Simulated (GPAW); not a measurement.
**Optical spectrum of KBr, level by level**

Settings are changed, step by step, from a base run on KBr.

Calculated with GPAW 26.7.0; DFT, PBE, plane-wave PAW (GPAW data sets), scalar-relativistic, RPA, optical limit.

### 1. Starting point

It takes space group Fm-3m (No. 225, cubic). The conventional cell has a = 6.600 Å, b = 6.600 Å, c = 6.600 Å, α = 90.00°, β = 90.00°, γ = 90.00°. Nearest to Br lie 6 K at 3.30 Å. Nearest to K lie 6 Br at 3.30 Å. Farther neighbours and most contacts between anions are not listed.

### 2. Ground state

The self-consistent density comes first; it also tells whether there is a gap, which decides the occupations and the need for a Drude term.

This step: DFT, PBE, plane-wave PAW (GPAW data sets), scalar-relativistic, ground state (GPAW 26.7.0).

gs.py reads:

```python
from ase import Atoms
from ase.dft.bandgap import bandgap
from gpaw import GPAW, PW, FermiDirac

atoms = Atoms(['Br', 'K'],
              cell=[[0.000000000000, 3.300000000000, 3.300000000000],
                    [3.300000000000, 0.000000000000, 3.300000000000],
                    [3.300000000000, 3.300000000000, 0.000000000000]],
              scaled_positions=[[0.500000000000, 0.500000000000, 0.500000000000],
                                [0.000000000000, 0.000000000000, 0.000000000000]],
              pbc=[True, True, True])
atoms.calc = GPAW(mode=PW(500), xc='PBE', kpts={'size': (6, 6, 6), 'gamma': True},
                  occupations=FermiDirac(0.05), maxiter=150, txt='gs.txt')
print('energy (eV)', atoms.get_potential_energy())
print('Fermi level (eV)', atoms.calc.get_fermi_level())
print('valence electrons', atoms.calc.get_number_of_electrons())
print('gap (eV)', bandgap(atoms.calc, output=None)[0])
print('direct gap (eV)', bandgap(atoms.calc, direct=True, output=None)[0])
atoms.calc.write('gs.gpw')
```

The run is started by

```console
$ OMP_NUM_THREADS=1 python gs.py
```

Numbers of over 12 decimals in the logs are rounded to 6 here.

What it wrote:

```text
__  _  _
 | _ |_)|_||  |
 |__||  | ||/\| - 26.7.0

Versions:
  Python: 3.12.14
  ASE:    3.29.0
  Numpy:  2.5.5
  Scipy:  1.18.1
  Libxc:  7.0.0

Input parameters:
  mode=PW(ecut=500.0),
  kpts=MonkhorstPack(size=(6, 6, 6), gamma=True),
  maxiter=150,
  occupations=Occupations(name='fermi-dirac', width=0.05, fixmagmom=False),
  xc=XC(name='PBE')

Diagonalizing LCAO Hamiltonian
Converting LCAO to pw mode

[...]
|          1 |       -12.477 |     2.000 |
|          2 |       -11.459 |     2.000 |
[...]
|          7 |        -0.198 |     2.000 |
|          8 |         4.243 |     0.000 |

Gap: 4.442 eV
Transition (v -> c):
  (s=0, k=0, n=7, [0.00, 0.00, 0.00]) -> (s=0, k=0, n=8, [0.00, 0.00, 0.00])
No difference between direct/indirect transitions

--- standard output ---
energy (eV) -6.373896
Fermi level (eV) 1.611151
valence electrons 16.0
gap (eV) 4.441543
direct gap (eV) 4.441543
[key lines of the parts left out:]
Converged in 9 steps
Free energy:      -6.373896
dipole moment: (-24.049954, -24.049954, -24.049954)  # |e|*Ang
```

The job ended after 5.7 s (1 thread of Arm Neoverse V1, shared host; peak memory 0.14 GiB).

This step gave:

```
energy                 : -6.374 eV
Fermi energy           : 1.611 eV
gap on the k-mesh      : 4.442 eV
direct gap on the mesh : 4.442 eV
electrons              : 16
```

There is a gap, 4.44 eV on this mesh (points off the mesh can give less), so no carriers' term is needed.

### 3. Bands for the response

The response needs many more empty bands than the density does.

This step: DFT, PBE, plane-wave PAW (GPAW data sets), scalar-relativistic, bands at fixed density (GPAW 26.7.0).

nscf.py reads:

```python
from ase.dft.bandgap import bandgap
from gpaw import GPAW, FermiDirac

calc = GPAW('gs.gpw').fixed_density(kpts={'size': (9, 9, 9), 'gamma': True}, nbands=49, convergence={'bands': 43},
                                    occupations=FermiDirac(0.001), txt='nscf.txt')
print('gap (eV)', bandgap(calc, output=None)[0])
print('direct gap (eV)', bandgap(calc, direct=True, output=None)[0])
print('top band over the Fermi level (eV)', min(calc.get_eigenvalues(kpt=k)[42] for k in range(len(calc.get_ibz_k_points()))) - calc.get_fermi_level())
calc.write('full.gpw', mode='all')
```

The run is started by

```console
$ OMP_NUM_THREADS=1 python nscf.py
```

What it wrote:

```text
Diagonalizing LCAO Hamiltonian
Converting LCAO to pw mode
convergence criteria:
- Maximum integral of absolute [eigenst]ate change: 4e-08 eV^2 / valence electron
maximum number of iterations: 150

SCF iterations
|iter     |      energy | eigst |  dens |
|iter:   1||             | +3.82 |       |
|iter:   2||             | +2.50 |       |
|iter:   3||             | +1.43 |       |
[...]
|iter:  16||             | -6.98 |       |
|iter:  17||             | -7.23 |       |
|iter:  18||             | -7.40c|       |
SCF steps: 18
  __  _  _
 | _ |_)|_||  |
 |__||  | ||/\| - 26.7.0

Versions:
  Python: 3.12.14
  ASE:    3.29.0
  Numpy:  2.5.5
  Scipy:  1.18.1
  Libxc:  7.0.0

Input parameters:
  mode=PW(ecut=500.0),
  convergence={'bands': 43},
  gpts=array([25, 25, 25]),
  kpts=MonkhorstPack(size=(9, 9, 9), gamma=True),
  maxiter=150,
  nbands=49,
  occupations=Occupations(name='fermi-dirac', width=0.001, fixmagmom=False),
  parallel={},
  xc=XC(name='PBE')

--- standard output ---
gap (eV) 4.441543
direct gap (eV) 4.441543
top band over the Fermi level (eV) 30.124211
```

Run time: 76 s. Hardware: 1 thread; peak memory 0.21 GiB.

### 4. Dielectric function, RPA

Local fields let the induced charge screen the field inside the cell, which as a rule lowers ε, most along directions where the density is uneven.

This step: DFT, PBE, plane-wave PAW (GPAW data sets), scalar-relativistic, RPA, optical limit (GPAW 26.7.0).

df.py reads:

```python
from gpaw.response.df import DielectricFunction

df = DielectricFunction('full.gpw', frequencies={'type': 'nonlinear', 'domega0': 0.03, 'omega2': 8},
                        ecut=60,
                        eta=0.1,
                        nbands=43,
                        txt='df.txt')
for direction in ['x']:
    df.get_dielectric_function(xc='RPA', direction=direction, filename=f'df_{direction}.csv')
```

The run is started by

```console
$ OMP_NUM_THREADS=1 python df.py
```

What it wrote:

```text
Using integrator: PointIntegrator
NonLinearFrequencyDescriptor(from 0.000 to 63.145 eV, 494 points)
Nonperiodic BCs:  [False False False]
Using integrator: PointIntegrator
NonLinearFrequencyDescriptor(from 0.000 to 63.145 eV, 494 points)
Nonperiodic BCs:  [False False False]

Calculating chi0 body with:
    Ground state adapter containing:
    Number of spins: 1
    Number of kpoints: 729
    Number of irreducible kpoints: 35
    Number of completely occupied states: 8
    Number of partially occupied states: 8

    Linear response parametrization:
    q_c: [0.0, 0.0, 0.0]
[...]
Calculating chi0 optical extensions with:
    Ground state adapter containing:
    Number of spins: 1
    Number of kpoints: 729
    Number of irreducible kpoints: 35
    Number of completely occupied states: 8
    Number of partially occupied states: 8

    Linear response parametrization:
    Number of frequency points: 494
    Planewave cutoff: 60.0
    Number of bands: 43
    Number of planewaves: 65
    Broadening (eta): 0.1
Integrating chi0 head and wings.

Symmetries of q_c:
    Direct symmetries (Uq -> q): 48
    Indirect symmetries (TUq -> q): 0
In total 48 allowed symmetries.

35 groups of equivalent kpoints. 95.198903% reduction.

Integral kind: spectral function wings
```

Run time: 9.7 s. Hardware: 1 thread; peak memory 0.3 GiB.

This step gave:

```
electronic dielectric constant ε∞, mean over x, y and z (by symmetry where fewer were run) : 2.357
main peak of Im epsilon, first axis                                                        : 6.924 eV
centre of weight of the strongest loss peak in the window                                  : 12.35 eV
```

The Im ε, E ∥ x has structure finer than the step of the table below, so its rows give means over 0.5 eV, whole bins alone (the curve runs from 0 to 21.9 eV). Peaks (eV: height): 5.56: 1.08, 6.44: 1.86, 6.93: 3.08, 9.96: 2.76, 10.45: 2.58, 16.34: 1.39, 19.09: 0.969.

Values under the direct gap are tails of Lorentzian lines. Table of Im ε, E ∥ x by photon energy; means over each step:

```tsv
photon energy (eV)	Im ε, E ∥ x
0.5	0.00182
1.0	0.00375
1.5	0.00594
2.0	0.00859
2.5	0.0121
3.0	0.0171
3.5	0.0255
4.0	0.0470
4.5	0.193
5.0	0.508
5.5	0.805
6.0	0.916
6.5	1.58
7.0	2.75
7.5	2.63
8.0	1.82
8.5	1.27
9.0	1.54
9.5	2.23
10.0	2.46
10.5	2.27
11.0	1.76
11.5	1.04
12.0	0.865
12.5	0.873
13.0	0.565
13.5	0.281
14.0	0.198
14.5	0.421
15.0	0.636
15.5	0.836
16.0	0.975
16.5	1.13
17.0	0.623
17.5	0.575
18.0	0.641
18.5	0.818
19.0	0.895
19.5	0.751
20.0	0.557
20.5	0.496
21.0	0.491
21.5	0.613
```

### 5. ALDA kernel

The adiabatic LDA kernel adds short-range exchange and correlation to the response; in crystals it binds no excitons.

This step: DFT, PBE, plane-wave PAW (GPAW data sets), scalar-relativistic, linear-response TDDFT with the ALDA kernel, optical limit (GPAW 26.7.0).

df.py: that of step 4 with these lines changed.

```diff
@@ -8,2 +8,2 @@
 for direction in ['x']:
-    df.get_dielectric_function(xc='RPA', direction=direction, filename=f'df_{direction}.csv')
+    df.get_dielectric_function(xc='ALDA', direction=direction, filename=f'df_{direction}.csv')
```

The run is started by

```console
$ OMP_NUM_THREADS=1 python df.py
```

What it wrote:

```text
Using integrator: PointIntegrator
NonLinearFrequencyDescriptor(from 0.000 to 63.145 eV, 494 points)
Nonperiodic BCs:  [False False False]
Using integrator: PointIntegrator
NonLinearFrequencyDescriptor(from 0.000 to 63.145 eV, 494 points)
Nonperiodic BCs:  [False False False]

Calculating chi0 body with:
    Ground state adapter containing:
    Number of spins: 1
    Number of kpoints: 729
    Number of irreducible kpoints: 35
    Number of completely occupied states: 8
    Number of partially occupied states: 8

    Linear response parametrization:
    q_c: [0.0, 0.0, 0.0]
[...]
Calculating chi0 optical extensions with:
    Ground state adapter containing:
    Number of spins: 1
    Number of kpoints: 729
    Number of irreducible kpoints: 35
    Number of completely occupied states: 8
    Number of partially occupied states: 8

    Linear response parametrization:
    Number of frequency points: 494
    Planewave cutoff: 60.0
    Number of bands: 43
    Number of planewaves: 65
    Broadening (eta): 0.1
Integrating chi0 head and wings.

Symmetries of q_c:
    Direct symmetries (Uq -> q): 48
    Indirect symmetries (TUq -> q): 0
In total 48 allowed symmetries.

35 groups of equivalent kpoints. 95.198903% reduction.

Integral kind: spectral function wings
```

It took 13 s on 1 thread; peak memory 0.72 GiB.

This step gave:

```
electronic dielectric constant ε∞, mean over x, y and z (by symmetry where fewer were run) : 2.560
main peak of Im epsilon, first axis                                                        : 6.862 eV
centre of weight of the strongest loss peak in the window                                  : 12.03 eV
```

The Im ε has structure finer than the step of the table below, so its rows give means over 1 eV, whole bins alone (the curve runs from 0 to 21.9 eV). Peaks (eV: height): base run 5.6: 1.08, 6.4: 1.86, 6.9: 3.08, 10.0: 2.76, 10.4: 2.58, 16.3: 1.39, 19.1: 0.969; ALDA kernel 5.5: 1.61, 6.4: 2.73, 6.9: 4.50, 9.5: 3.26, 15.8: 1.23, 19.0: 0.952.

The runs together. Im ε against photon energy; means over each step:

```tsv
photon energy (eV)	base run	ALDA kernel
1	0.00378	0.00479
2	0.00869	0.0111
3	0.0175	0.0228
4	0.0630	0.0857
5	0.498	0.731
6	1.09	1.69
7	2.46	3.12
8	1.87	1.70
9	1.59	2.07
10	2.41	2.81
11	1.71	1.36
12	0.894	0.813
13	0.581	0.555
14	0.245	0.333
15	0.639	0.960
16	1.02	1.11
17	0.707	0.507
18	0.657	0.724
19	0.862	0.849
20	0.574	0.547
21	0.518	0.633
```

ε∞ goes from 2.36 to 2.56, the main peak goes from 6.92 to 6.86 eV and the centre of weight of the strongest loss peak goes from 12.3 to 12.0 eV, at about the same cost with the bands' step included (this step alone took 13 s, against 9.7 s).

### 6. Results

```yaml
electronic_dielectric_constant_eps_infinity_mean_over_x_y_and_z_by_symmetry_where_fewer_were_run_rpa: 2.36
main_peak_of_im_epsilon_first_axis: 6.92 eV
centre_of_weight_of_the_strongest_loss_peak_in_the_window_first_axis: 12.3 eV
```

In words: ε∞ moves in “ALDA kernel” (+9 %). On the mesh the gap is 4.44 eV and the least direct gap 4.44 eV. In the base spectrum excitons and phonon-assisted transitions are missing; PBE gaps are as a rule too small, which pulls the onset down and ε∞ up. The sum runs over mesh points, so small or evenly spaced maxima can still be ripples of the mesh.

[Machine, clock and banner lines and Python warnings are left out of the logs.]

[Logs are printed without paths, hosts, clocks, repeated set-up lines and the standing remarks that a program may print on its own settings, such as how far it seeks lower states.]

[Hosts, paths, dates, database ids (printed as entryN), source tags and the programs' standing remarks are cut or masked in the printed files.]
